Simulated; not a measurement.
# Optical spectrum of SnO (Romarchite), level by level

Aim: to see which settings the spectrum of SnO (Romarchite) depends on, and what each costs.

Program: an electronic-structure code. Level of theory: DFT, PBE, plane-wave PAW, default files, scalar-relativistic, independent-particle optical response without local fields. Results are calculated unless marked as measured.

### 1. Set-up

Symmetry: P4/nmm, No. 129, tetragonal system. Conventional cell: a = 3.799 Å, b = 3.799 Å, c = 4.841 Å, α = 90.00°, β = 90.00°, γ = 90.00°. Sn has 4 O at 2.22 Å nearest. Nearest to O lie 4 Sn at 2.22 Å. Farther neighbours and most contacts between anions are not listed.

Coordinates:

```cif
data_structure
_symmetry_space_group_name_H-M 'P4/nmm:1'
_symmetry_Int_Tables_number 129
_cell_length_a 3.7986
_cell_length_b 3.7986
_cell_length_c 4.8408
_cell_angle_alpha 90.000
_cell_angle_beta 90.000
_cell_angle_gamma 90.000
_cell_volume 69.85
loop_
_atom_site_label
_atom_site_type_symbol
_atom_site_symmetry_multiplicity
_atom_site_Wyckoff_symbol
_atom_site_fract_x
_atom_site_fract_y
_atom_site_fract_z
_atom_site_occupancy
Sn1 Sn 2 c 0.00000 0.50000 0.76310 1
O1 O 2 a 0.50000 0.50000 0.00000 1
```

### 2. Spectrum

With the density converged, the vertical transitions are summed over the zone.

The input, input.yaml:

```yaml
crystal:
  lattice:
    - [3.7986, 0.0, 0.0]
    - [0.0, 3.7986, 0.0]
    - [0.0, 0.0, 4.8408]
  atoms:
    - { symbol: Sn, position: [0.0, 0.5, 0.7631] }
    - { symbol: Sn, position: [0.5, 0.0, 0.2369] }
    - { symbol: O, position: [0.5, 0.5, 0.0] }
    - { symbol: O, position: [0.0, 0.0, 0.0] }
kpoints:
  mp_grid: { grid: [8, 8, 6] }
scf:
  occupations: { method: fermi_dirac, width: 0.05 }
hamiltonian:
  xc: pbe
  pseudopotentials: { kind: paw }
output:
  optics:
    e_range: [0, 20]
    de: 0.05
    sigma: 0.1
    drude_damping: 0.03
    nscf_kmesh: { grid: [10, 10, 8] }
    bands: { spectra_wanted_up_to: 20 }
```

On the command line:

```bash
dft run input.yaml --threads 4 --pin off --max-ram 8192MiB --backend cpu --events-out ev --progress --plain --runs-dir out
```

Numbers of over 12 decimals in the logs are rounded to 6 here.

The log of the run:

```text
[...]
Crystal: 4 atoms, lattice volume = 69.850 Å³
Basis set: ecut = 420 eV, 1361 PW (Γ)
Bands: 24, of which v1, the nominal top of the filled ones, is band 20 counted from 1 (19 counted from 0)
[...]
Space group: P4/nmm (ITA 129), of the structure as read, at distance tolerance 4.1e-5 Å
k-points: 60 of 384
[...]
preconditioner: auto → Resta (q_TF=auto, 2.486 Å⁻¹)  ε∞=3.4  [insulator: Δε(μ)=0.402 eV  Ē_g=18.172 eV  σ=0.050 eV  W_gap=0.53  n_scr=18 (ndim 8)  ℏωp=28.1 eV  f_vac=0.019  D(μ)=0.15/eV (n_scr^D=0)  ε∞_Penn≈3.4]
[...]
SCF 1 converged in 10 iterations: F = -13183.346427 eV  dr2 = 3.15e-12
[...]
SCF converged after 10 iterations
Free energy (F): -13183.346427 eV
[...]
Fermi energy:    10.148787 eV
[...]
(head of the table of spectra)
# intraband_term = drude
# n_periodic_directions = 3
# eps1_interband_at_0(xx yy zz xy xz yz) = 8.779044 8.779044 7.174330 0.000000 0.000000 0.000000
# eps1_interband_at_0_completed(xx yy zz) = 8.865634 8.865634 7.264984
# k_sum = mesh_cells
# eps2_relative_error = 0.0003
# drude_weight_relative_error = 0.0058
# eps1_interband_at_0_relative_error = 0.0037
# f_sum_interband_n_eff(xx yy zz) = 27.698906 27.698906 27.215973
# f_sum_interband_n_eff_momentum_only(xx yy zz) = 17.257591 17.257591 17.164377
# fermi_ev = 10.185590
# fermi_mp_grid = 10 10 8
# fermi_mp_shift = 0 0 0
# occupation_method = fermi_dirac
# smearing_width_ev = 5e-2
# drude_damping_ev = 3e-2
# drude_plasma_energy_squared_ev2(xx yy zz xy xz yz) = 0.226216 0.226216 0.167078 0.000000 0.000000 0.000000
# drude_plasma_energy_ev(xx yy zz) = 0.475621 0.475621 0.408751
# f_sum_intraband_n_eff(xx yy zz) = 0.011460 0.011460 0.008464
# f_sum_n_eff(xx yy zz) = 27.710365 27.710365 27.224437 of n_electrons = 40.000000
```

Run time: 60 s. Hardware: 4 threads of Intel Xeon Platinum 8488C (Sapphire Rapids), shared host; peak memory 1.6 GiB.

Read-outs, printed or worked out from the files:

- main peak of the optical conductivity above 1 eV, first axis: 3.155 eV
- Drude plasma energy, first axis: 0.4756 eV
- bands summed: 60
- spectra valid up to: 29.30 eV
- program's estimate of the k-sum error in Im epsilon: 0.03 %
- electrons in the f-sum: 27.71

The Im ε has structure finer than the step of the table below, so its rows give means over 0.5 eV, whole bins alone (the curve runs from 0.3 to 20 eV). Peaks (eV: height): E ∥ x or y 3.15: 18.4; E ∥ z 2.85: 5.85, 4.75: 14.4, 6.90: 7.55.

Im ε against photon energy; means over each step:

```csv
photon energy (eV),E ∥ x or y,E ∥ z
1.0,0.00774,0.00571
1.5,0.00214,0.00157
2.0,1.13,0.717
2.5,6.03,3.03
3.0,16.1,4.79
3.5,11.0,6.14
4.0,8.74,9.75
4.5,9.64,12.7
5.0,7.90,9.58
5.5,4.92,5.03
6.0,3.70,3.83
6.5,3.23,5.23
7.0,3.44,6.68
7.5,3.28,3.10
8.0,4.04,2.39
8.5,4.25,2.24
9.0,2.94,2.23
9.5,2.58,2.28
10.0,2.69,1.94
10.5,2.46,2.16
11.0,2.38,2.69
11.5,1.55,2.44
12.0,1.05,1.71
12.5,1.11,1.46
13.0,0.777,0.887
13.5,0.801,0.796
14.0,0.823,0.745
14.5,0.949,1.36
15.0,1.10,0.992
15.5,1.58,0.587
16.0,1.61,0.719
16.5,0.984,0.803
17.0,0.790,0.672
17.5,0.685,0.549
18.0,0.725,0.457
18.5,0.776,0.387
19.0,0.607,0.414
19.5,0.574,0.401
```

### 3. Functional LDA

Another local or semilocal functional on the same cell shows how much of the result is the choice of functional.

This step: DFT, LDA, plane-wave PAW, default files, scalar-relativistic, independent-particle optical response without local fields.

input.yaml, as its differences from that of step 2:

```diff
@@ -15,3 +15,3 @@
 hamiltonian:
-  xc: pbe
+  xc: lda
   pseudopotentials: { kind: paw }
```

The log of the run:

```text
[...]
Crystal: 4 atoms, lattice volume = 69.850 Å³
Basis set: ecut = 420 eV, 1361 PW (Γ)
Bands: 24, of which v1, the nominal top of the filled ones, is band 20 counted from 1 (19 counted from 0)
[...]
k-points: 60 of 384
[...]
SCF 1 converged in 10 iterations: F = -12869.800919 eV  dr2 = 7.42e-13
[...]
SCF converged after 10 iterations
Free energy (F): -12869.800919 eV
[...]
Fermi energy:    9.708479 eV
[...]
(head of the table of spectra)
# intraband_term = drude
# n_periodic_directions = 3
[...]
# eps1_interband_at_0_completed(xx yy zz) = 8.927720 8.927720 7.434023
# k_sum = mesh_cells
# eps2_relative_error = 0.0008
# drude_weight_relative_error = 0.0082
# eps1_interband_at_0_relative_error = 0.0037
# f_sum_interband_n_eff(xx yy zz) = 27.790485 27.790485 27.302506
# f_sum_interband_n_eff_momentum_only(xx yy zz) = 17.364145 17.364145 17.274476
# fermi_ev = 9.746934
# fermi_mp_grid = 10 10 8
# fermi_mp_shift = 0 0 0
# occupation_method = fermi_dirac
# smearing_width_ev = 5e-2
# drude_damping_ev = 3e-2
[...]
# drude_plasma_energy_ev(xx yy zz) = 0.362269 0.362269 0.309885
# f_sum_intraband_n_eff(xx yy zz) = 0.006648 0.006648 0.004865
# f_sum_n_eff(xx yy zz) = 27.797133 27.797133 27.307370 of n_electrons = 40.000000
```

Wall time 33 s (4 threads); peak memory 1.6 GiB.

Read-outs, printed or worked out from the files:

* main peak of the optical conductivity above 1 eV, first axis: 3.138 eV
* Drude plasma energy, first axis: 0.3623 eV
* spectra valid up to: 29.25 eV
* program's estimate of the k-sum error in Im epsilon: 0.08 %
* electrons in the f-sum: 27.80

The Im ε, E ∥ x or y has structure finer than the step of the table below, so its rows give means over 1 eV, whole bins alone (the curve runs from 0.3 to 20 eV). Peaks (eV: height): base run 3.1: 18.4; functional LDA 3.1: 18.9.

The runs together, line E ∥ x or y. Im ε, E ∥ x or y against photon energy; means over each step:

```csv
photon energy (eV),base run,functional LDA
1,0.0121,0.00702
2,1.73,1.63
3,13.0,13.0
4,8.99,9.19
5,7.75,7.91
6,3.85,3.87
7,3.35,3.55
8,3.99,4.37
9,3.12,3.00
10,2.61,2.62
11,2.23,2.17
12,1.13,1.09
13,0.861,0.820
14,0.840,0.878
15,1.14,1.28
16,1.52,1.45
17,0.806,0.769
18,0.729,0.740
19,0.622,0.597
```

The conductivity's main peak above 1 eV goes from 3.15 to 3.14 eV and the Drude plasma energy along the first axis goes from 0.476 to 0.362 eV, in 54 % of the base run's time.

### 4. Functional r2SCAN

Against step 2, at the same geometry, the functional and the cutoff change.

One rung up from the GGA: a meta-GGA.

This step: DFT, r2SCAN, plane-wave PAW, default files, scalar-relativistic, independent-particle optical response without local fields.

input.yaml, as its differences from that of step 3:

```diff
@@ -15,3 +15,3 @@
 hamiltonian:
-  xc: lda
+  xc: r2scan
   pseudopotentials: { kind: paw }
```

Total energies of two functionals don't compare. The cutoff isn't typed and follows the default for these files.

The log of the run:

```text
[...]
Crystal: 4 atoms, lattice volume = 69.850 Å³
Basis set: ecut = 500 eV, 1769 PW (Γ), exchange–correlation on 120×120×144 points (64 copies of the dense FFT grid, shifted against one another)
Bands: 24, of which v1, the nominal top of the filled ones, is band 20 counted from 1 (19 counted from 0)
[...]
k-points: 60 of 384
[...]
SCF 1 converged in 10 iterations: F = -13214.688996 eV  dr2 = 1.35e-12
[...]
SCF converged after 10 iterations
Free energy (F): -13214.688996 eV
[...]
Fermi energy:    10.147749 eV
[...]
(head of the table of spectra)
# intraband_term = drude
# n_periodic_directions = 3
[...]
# eps1_interband_at_0_completed(xx yy zz) = 7.851447 7.851447 6.395355
# k_sum = mesh_cells
# eps2_relative_error = 0.0009
# drude_weight_relative_error = 0.0072
# eps1_interband_at_0_relative_error = 0.0037
# f_sum_interband_n_eff(xx yy zz) = 29.459137 29.459137 28.857491
# f_sum_interband_n_eff_momentum_only(xx yy zz) = 16.635330 16.635330 16.526922
# fermi_ev = 10.190765
# fermi_mp_grid = 10 10 8
# fermi_mp_shift = 0 0 0
# occupation_method = fermi_dirac
# smearing_width_ev = 5e-2
# drude_damping_ev = 3e-2
[...]
# drude_plasma_energy_ev(xx yy zz) = 0.255348 0.255348 0.224008
# f_sum_intraband_n_eff(xx yy zz) = 0.003303 0.003303 0.002542
# f_sum_n_eff(xx yy zz) = 29.462440 29.462440 28.860033 of n_electrons = 40.000000
```

Elapsed: 50 s, on 4 threads; peak memory 1.8 GiB; 3.2 min of CPU time.

Numbers from this step:

* main peak of the optical conductivity above 1 eV, first axis: 3.468 eV
* Drude plasma energy, first axis: 0.2553 eV
* bands summed: 61
* spectra valid up to: 30.90 eV
* program's estimate of the k-sum error in Im epsilon: 0.09 %
* electrons in the f-sum: 29.46

The runs together, line E ∥ x or y. Im ε, E ∥ x or y against photon energy; read off at these points:

```csv
photon energy (eV),base run,functional r2SCAN
0.50,0.0541,0.0156
1.00,0.00678,0.00195
1.50,0.00201,5.8e-4
2.00,0.580,2.5e-4
2.50,5.53,2.68
3.00,16.6,8.95
3.15,18.4,13.3
3.50,10.2,16.1
4.00,8.68,8.51
4.50,9.92,8.11
4.60,10.3,7.88
5.00,8.09,8.86
5.50,4.96,5.93
6.00,3.61,4.47
6.50,3.13,3.35
7.00,3.46,2.74
7.50,3.23,3.17
8.00,4.33,2.75
8.40,4.67,2.98
8.50,4.51,3.12
9.00,2.85,3.95
9.50,2.63,3.12
10.00,2.70,2.52
10.50,2.43,2.42
11.00,2.61,2.55
11.50,1.54,1.95
12.00,1.05,1.86
12.50,1.14,1.04
13.00,0.731,1.02
13.50,0.789,0.919
14.00,0.815,0.685
14.50,0.952,0.735
15.00,1.09,0.753
15.50,1.58,0.916
16.00,1.62,0.980
16.50,1.03,1.46
17.00,0.792,1.64
17.50,0.668,1.08
18.00,0.735,0.813
18.50,0.831,0.642
19.00,0.618,0.674
19.50,0.573,0.817
20.00,0.507,0.582
```

The conductivity's main peak above 1 eV goes from 3.15 to 3.47 eV and the Drude plasma energy along the first axis goes from 0.476 to 0.255 eV, at about the same cost.

### 5. Spin-orbit coupling

Does spin-orbit coupling matter here? It needs spinor wave functions, so it costs several times more.

This step: DFT, PBE, plane-wave PAW, default files, with spin-orbit coupling, independent-particle optical response without local fields.

input.yaml, as its differences from that of step 4:

```diff
@@ -15,4 +15,7 @@
 hamiltonian:
-  xc: r2scan
-  pseudopotentials: { kind: paw }
+  xc: pbe
+  pseudopotentials: { kind: paw_fr }
+magnetization:
+  noncollinear: true
+  spin_orbit: true
 output:
```

The log of the run:

```text
Engine: dft, x86_64-unknown-linux-gnu
Pseudopotentials: kind: paw_fr
Pseudopotential: Sn, paw_fr, valence charge 14, recommended cutoff 420 eV (normal), Sn.paw#standard-fr
Pseudopotential: O, paw_fr, valence charge 6, recommended cutoff 420 eV (normal), O.paw#standard-fr
Functional definition: PBE
  parameter kappa = 0.804
  parameter beta = 0.066725
  exchange = pbe_x(kappa = kappa, mu = beta*pi^2/3)
  correlation = pbe_c(beta = beta)
non-collinear run that drives no moment, with spin-orbit: no starting moment large enough to seed its density (crystal.atoms[].spin), no starting occupations that ask for one, no magnetisation constraint and no magnetic field, so the semilocal B_xc is pinned to zero
Crystal: 4 atoms, lattice volume = 69.850 Å³
Basis set: ecut = 420 eV, 1361 PW (Γ)
Bands: 48, of which v1, the nominal top of the filled ones, is band 40 counted from 1 (39 counted from 0)
Symmetry: 16 space group operations + 16 with time reversal
Magnetic group: BNS 129.412 (UNI 1072), of the structure as read, at distance tolerance 4.1e-5 Å
k-points: 60 of 384
Projection manifold: j_resolved (fully-relativistic pseudo-atomic orbitals)
Non-local potential: Sn, projectors of the file, l = 0: 2, l = 1: 4, l = 2: 4, l = 3: 4
Non-local potential: O, projectors of the file, l = 0: 2, l = 1: 4, l = 2: 2
PAW form: soft (Blöchl's): semilocal exchange-correlation on the pseudo side does not see the compensation charge
PAW one-centre angular grid: Sn, 590 points (default); XC on 64 Gauss nodes
PAW one-centre angular grid: O, 110 points (default); XC on 64 Gauss nodes
Initial density: superposition of atomic densities (chi_scale 0.1, normalization cell, long waves kept (reshape's long-wave potential 0.16 eV rms))
Initial wavefunctions: pseudopotential atomic-orbital guess
Functional: x = pbe(κ = 0.804, μ = 0.219515), c = pbe(β = 0.066725)
SCF iter   1: F=—  HF=-13188.191542 eV  |F-HF|=—  |Δ(HF+E_count)|=         —  Δρ=4.86e-2  dr2=2.16e0  dr2_m=0.00e0 (ungated)  ethr=3.10e-3  |M|=0.00e0 ∫|m|=0.00e0 μB  |m|>n=0.0e0 m-floor=0.0e0 τ_xc=0.0e0  β_m=0.30  ⟨swp⟩=7.5  Hψ=6998  notcnv=0  defer=2
preconditioner: auto → Kerker (q_TF=auto, 2.486 Å⁻¹)  [metal: Δε(μ)=0.109 eV  Ē_g=18.453 eV  σ=0.050 eV  W_gap=0.50  n_scr=18 (ndim 8)  ℏωp=28.1 eV  f_vac=0.000  D(μ)=0.13/eV (n_scr^D=0)]
spin=Noncollinear: Kerker preconditioning applied to the charge; magnetization (m_x, m_y, m_z) channels mix plain (no charge-response kernel on spin).
SCF iter   2: F=—  HF=-13187.935604 eV  |F-HF|=—  |Δ(HF+E_count)|=   2.56e-1  Δρ=3.48e-2  dr2=1.25e0  dr2_m=0.00e0 (ungated)  ethr=3.10e-3  |M|=0.00e0 ∫|m|=0.00e0 μB  |m|>n=0.0e0 m-floor=0.0e0 τ_xc=0.0e0  β_m=0.65  ⟨swp⟩=2.0  Hψ=1831  notcnv=0  defer=164
SCF iter   3: F=—  HF=-13187.623449 eV  |F-HF|=—  |Δ(HF+E_count)|=   3.12e-1  Δρ=1.04e-2  dr2=1.46e-1  dr2_m=0.00e0 (ungated)  ethr=3.10e-3  |M|=0.00e0 ∫|m|=0.00e0 μB  |m|>n=0.0e0 m-floor=0.0e0 τ_xc=0.0e0  β_m=0.66  ⟨swp⟩=2.6  Hψ=2734  notcnv=0  defer=164
SCF iter   4: F=—  HF=-13187.604523 eV  |F-HF|=—  |Δ(HF+E_count)|=   1.89e-2  Δρ=5.08e-3  dr2=2.69e-2  dr2_m=0.00e0 (ungated)  ethr=3.65e-4  |M|=0.00e0 ∫|m|=0.00e0 μB  |m|>n=0.0e0 m-floor=0.0e0 τ_xc=0.0e0  β_m=0.83  ⟨swp⟩=2.9  Hψ=2081  notcnv=0  defer=170
SCF iter   5: F=—  HF=-13187.604430 eV  |F-HF|=—  |Δ(HF+E_count)|=   9.37e-5  Δρ=1.87e-3  dr2=4.28e-3  dr2_m=0.00e0 (ungated)  ethr=6.72e-5  |M|=0.00e0 ∫|m|=0.00e0 μB  |m|>n=0.0e0 m-floor=0.0e0 τ_xc=0.0e0  β_m=0.86  ⟨swp⟩=2.0  Hψ=1965  notcnv=0  defer=170
SCF iter   6: F=—  HF=-13187.605005 eV  |F-HF|=—  |Δ(HF+E_count)|=   5.75e-4  Δρ=5.98e-4  dr2=3.57e-4  dr2_m=0.00e0 (ungated)  ethr=1.07e-5  |M|=0.00e0 ∫|m|=0.00e0 μB  |m|>n=0.0e0 m-floor=0.0e0 τ_xc=0.0e0  β_m=0.93  ⟨swp⟩=2.1  Hψ=1877  notcnv=0  defer=170
SCF iter   7: F=—  HF=-13187.605252 eV  |F-HF|=—  |Δ(HF+E_count)|=   2.47e-4  Δρ=1.56e-4  dr2=2.21e-5  dr2_m=0.00e0 (ungated)  ethr=8.93e-7  |M|=0.00e0 ∫|m|=0.00e0 μB  |m|>n=0.0e0 m-floor=0.0e0 τ_xc=0.0e0  β_m=0.96  ⟨swp⟩=2.2  Hψ=1965  notcnv=0  defer=170
SCF iter   8: F=—  HF=-13187.605264 eV  |F-HF|=—  |Δ(HF+E_count)|=   1.24e-5  Δρ=6.17e-5  dr2=2.21e-6  dr2_m=0.00e0 (ungated)  ethr=5.52e-8  |M|=0.00e0 ∫|m|=0.00e0 μB  |m|>n=0.0e0 m-floor=0.0e0 τ_xc=0.0e0  β_m=0.97  ⟨swp⟩=2.0  Hψ=2555  notcnv=0  defer=170
SCF iter   9: F=—  HF=-13187.605266 eV  |F-HF|=—  |Δ(HF+E_count)|=   1.52e-6  Δρ=1.72e-5  dr2=2.86e-7  dr2_m=0.00e0 (ungated)  ethr=5.54e-9  |M|=0.00e0 ∫|m|=0.00e0 μB  |m|>n=0.0e0 m-floor=0.0e0 τ_xc=0.0e0  β_m=0.98  ⟨swp⟩=2.0  Hψ=2563  notcnv=0  defer=170
SCF iter  10: F=—  HF=-13187.605266 eV  |F-HF|=—  |Δ(HF+E_count)|=   1.45e-7  Δρ=4.41e-6  dr2=1.47e-8  dr2_m=0.00e0 (ungated)  ethr=7.16e-10  |M|=0.00e0 ∫|m|=0.00e0 μB  |m|>n=0.0e0 m-floor=0.0e0 τ_xc=0.0e0  β_m=0.99  ⟨swp⟩=2.0  Hψ=2527  notcnv=0  defer=170
SCF iter  11: F=—  HF=-13187.605266 eV  |F-HF|=—  |Δ(HF+E_count)|=   2.96e-8  Δρ=1.06e-6  dr2=1.07e-9  dr2_m=0.00e0 (ungated)  ethr=3.69e-11  |M|=0.00e0 ∫|m|=0.00e0 μB  |m|>n=0.0e0 m-floor=0.0e0 τ_xc=0.0e0  β_m=1.00  ⟨swp⟩=2.5  Hψ=2285  notcnv=0  defer=170
SCF iter  12: F=—  HF=-13187.605266 eV  |F-HF|=—  |Δ(HF+E_count)|=   1.50e-9  Δρ=6.18e-7  dr2=2.41e-10  dr2_m=0.00e0 (ungated)  ethr=2.67e-12  |M|=0.00e0 ∫|m|=0.00e0 μB  |m|>n=0.0e0 m-floor=0.0e0 τ_xc=0.0e0  β_m=1.00  ⟨swp⟩=2.0  Hψ=2526  notcnv=0  defer=170
SCF iter  13: F=—  HF=-13187.605266 eV  |F-HF|=—  |Δ(HF+E_count)|=  1.66e-10  Δρ=3.74e-7  dr2=1.25e-10  dr2_m=0.00e0 (ungated)  ethr=1.00e-12  |M|=0.00e0 ∫|m|=0.00e0 μB  |m|>n=0.0e0 m-floor=0.0e0 τ_xc=0.0e0  β_m=0.95  ⟨swp⟩=2.0  Hψ=2444  notcnv=0  defer=170
SCF iter  14: F=—  HF=-13187.605266 eV  |F-HF|=—  |Δ(HF+E_count)|=  7.28e-12  Δρ=1.24e-7  dr2=1.05e-11  dr2_m=0.00e0 (ungated)  ethr=1.00e-12  |M|=0.00e0 ∫|m|=0.00e0 μB  |m|>n=0.0e0 m-floor=0.0e0 τ_xc=0.0e0  β_m=0.98  ⟨swp⟩=8.1  Hψ=4942  notcnv=0
SCF iter  15: F=-13187.605266 eV  HF=-13187.605266 eV  |F-HF|=1.82e-12  |Δ(HF+E_count)|=    0.00e0  Δρ=3.18e-8  dr2=9.19e-13  dr2_m=0.00e0 (ungated)  ethr=1.00e-12  |M|=0.00e0 ∫|m|=0.00e0 μB  |m|>n=0.0e0 m-floor=0.0e0 τ_xc=0.0e0  ⟨swp⟩=2.7  Hψ=2952  notcnv=0
SCF 1 converged in 15 iterations: F = -13187.605266 eV  dr2 = 9.19e-13
[...]
NSCF: frozen V_eff on 105 k-points
```

Wall time 14 min (4 threads); peak memory 3.9 GiB.

Reading the cycles: dr2 is the Hartree energy of the density residual (eV), the measure of convergence; HF is the Harris–Foulkes estimate of the energy, which meets the free energy F at convergence.

The run was cut off at the time limit after its SCF cycle had converged; no result of it is taken.

### 6. Cost and result

Missteps, static runs and runs along another axis are left out of this table.

Times are for 4 threads of Intel Xeon Platinum 8488C (Sapphire Rapids), shared host. The series side by side:

```csv
no.,run,"Drude plasma energy, first axis (eV)","main peak of the optical conductivity above 1 eV, first axis (eV)",time,memory (GiB)
1,spectrum,0.4756,3.155,60 s,1.6
2,functional LDA,0.3623,3.138,33 s,1.6
3,functional r2SCAN,0.2553,3.468,50 s,1.8
```

### 7. Results

* main peak of the optical conductivity above 1 eV, first axis: 3.15 eV
* Drude plasma energy, first axis: 0.476 eV

**Reading.** The Drude plasma energy along the first axis moves most in “functional r2SCAN” (-46 %) and “functional LDA” (-24 %). Along x the bare Drude plasma energy is 0.5 eV; Re ε first rises through zero at 0.16 eV, far lower, because interband transitions screen the carriers. Across the runs of step 6 the Drude plasma energy, first axis runs from 0.255 eV (functional r2SCAN) to 0.476 eV (spectrum), while the wall time spans a factor of 1.8. In the base run ε includes the program's bounded estimate of what the bands above those summed add. The carriers' damping of 0.03 eV is typed, not computed; at 0.8 eV the carriers give 100 % of Im ε along the first axis; the rest comes from the sum over bands, which at low energy also holds close bands and the noise of the mesh. Spin-orbit coupling is left out of the base run although heavy atoms are present. The gap is so small that the smearing puts carriers across it; at a true gap they would be absent, and excitons are missing too. The Fermi-Dirac width of 0.05 eV acts as an electron temperature of 580 K in the carriers' term. Besides steps told in other documents, this task had 1 step that ran out of time; those not told in a step above aren't shown.

[Logs are printed without paths, hosts, clocks, repeated set-up lines and the standing remarks that a program may print on its own settings, such as how far it seeks lower states.]

[Hosts, paths, dates, database ids (printed as entryN), source tags and the programs' standing remarks are cut or masked in the printed files.]
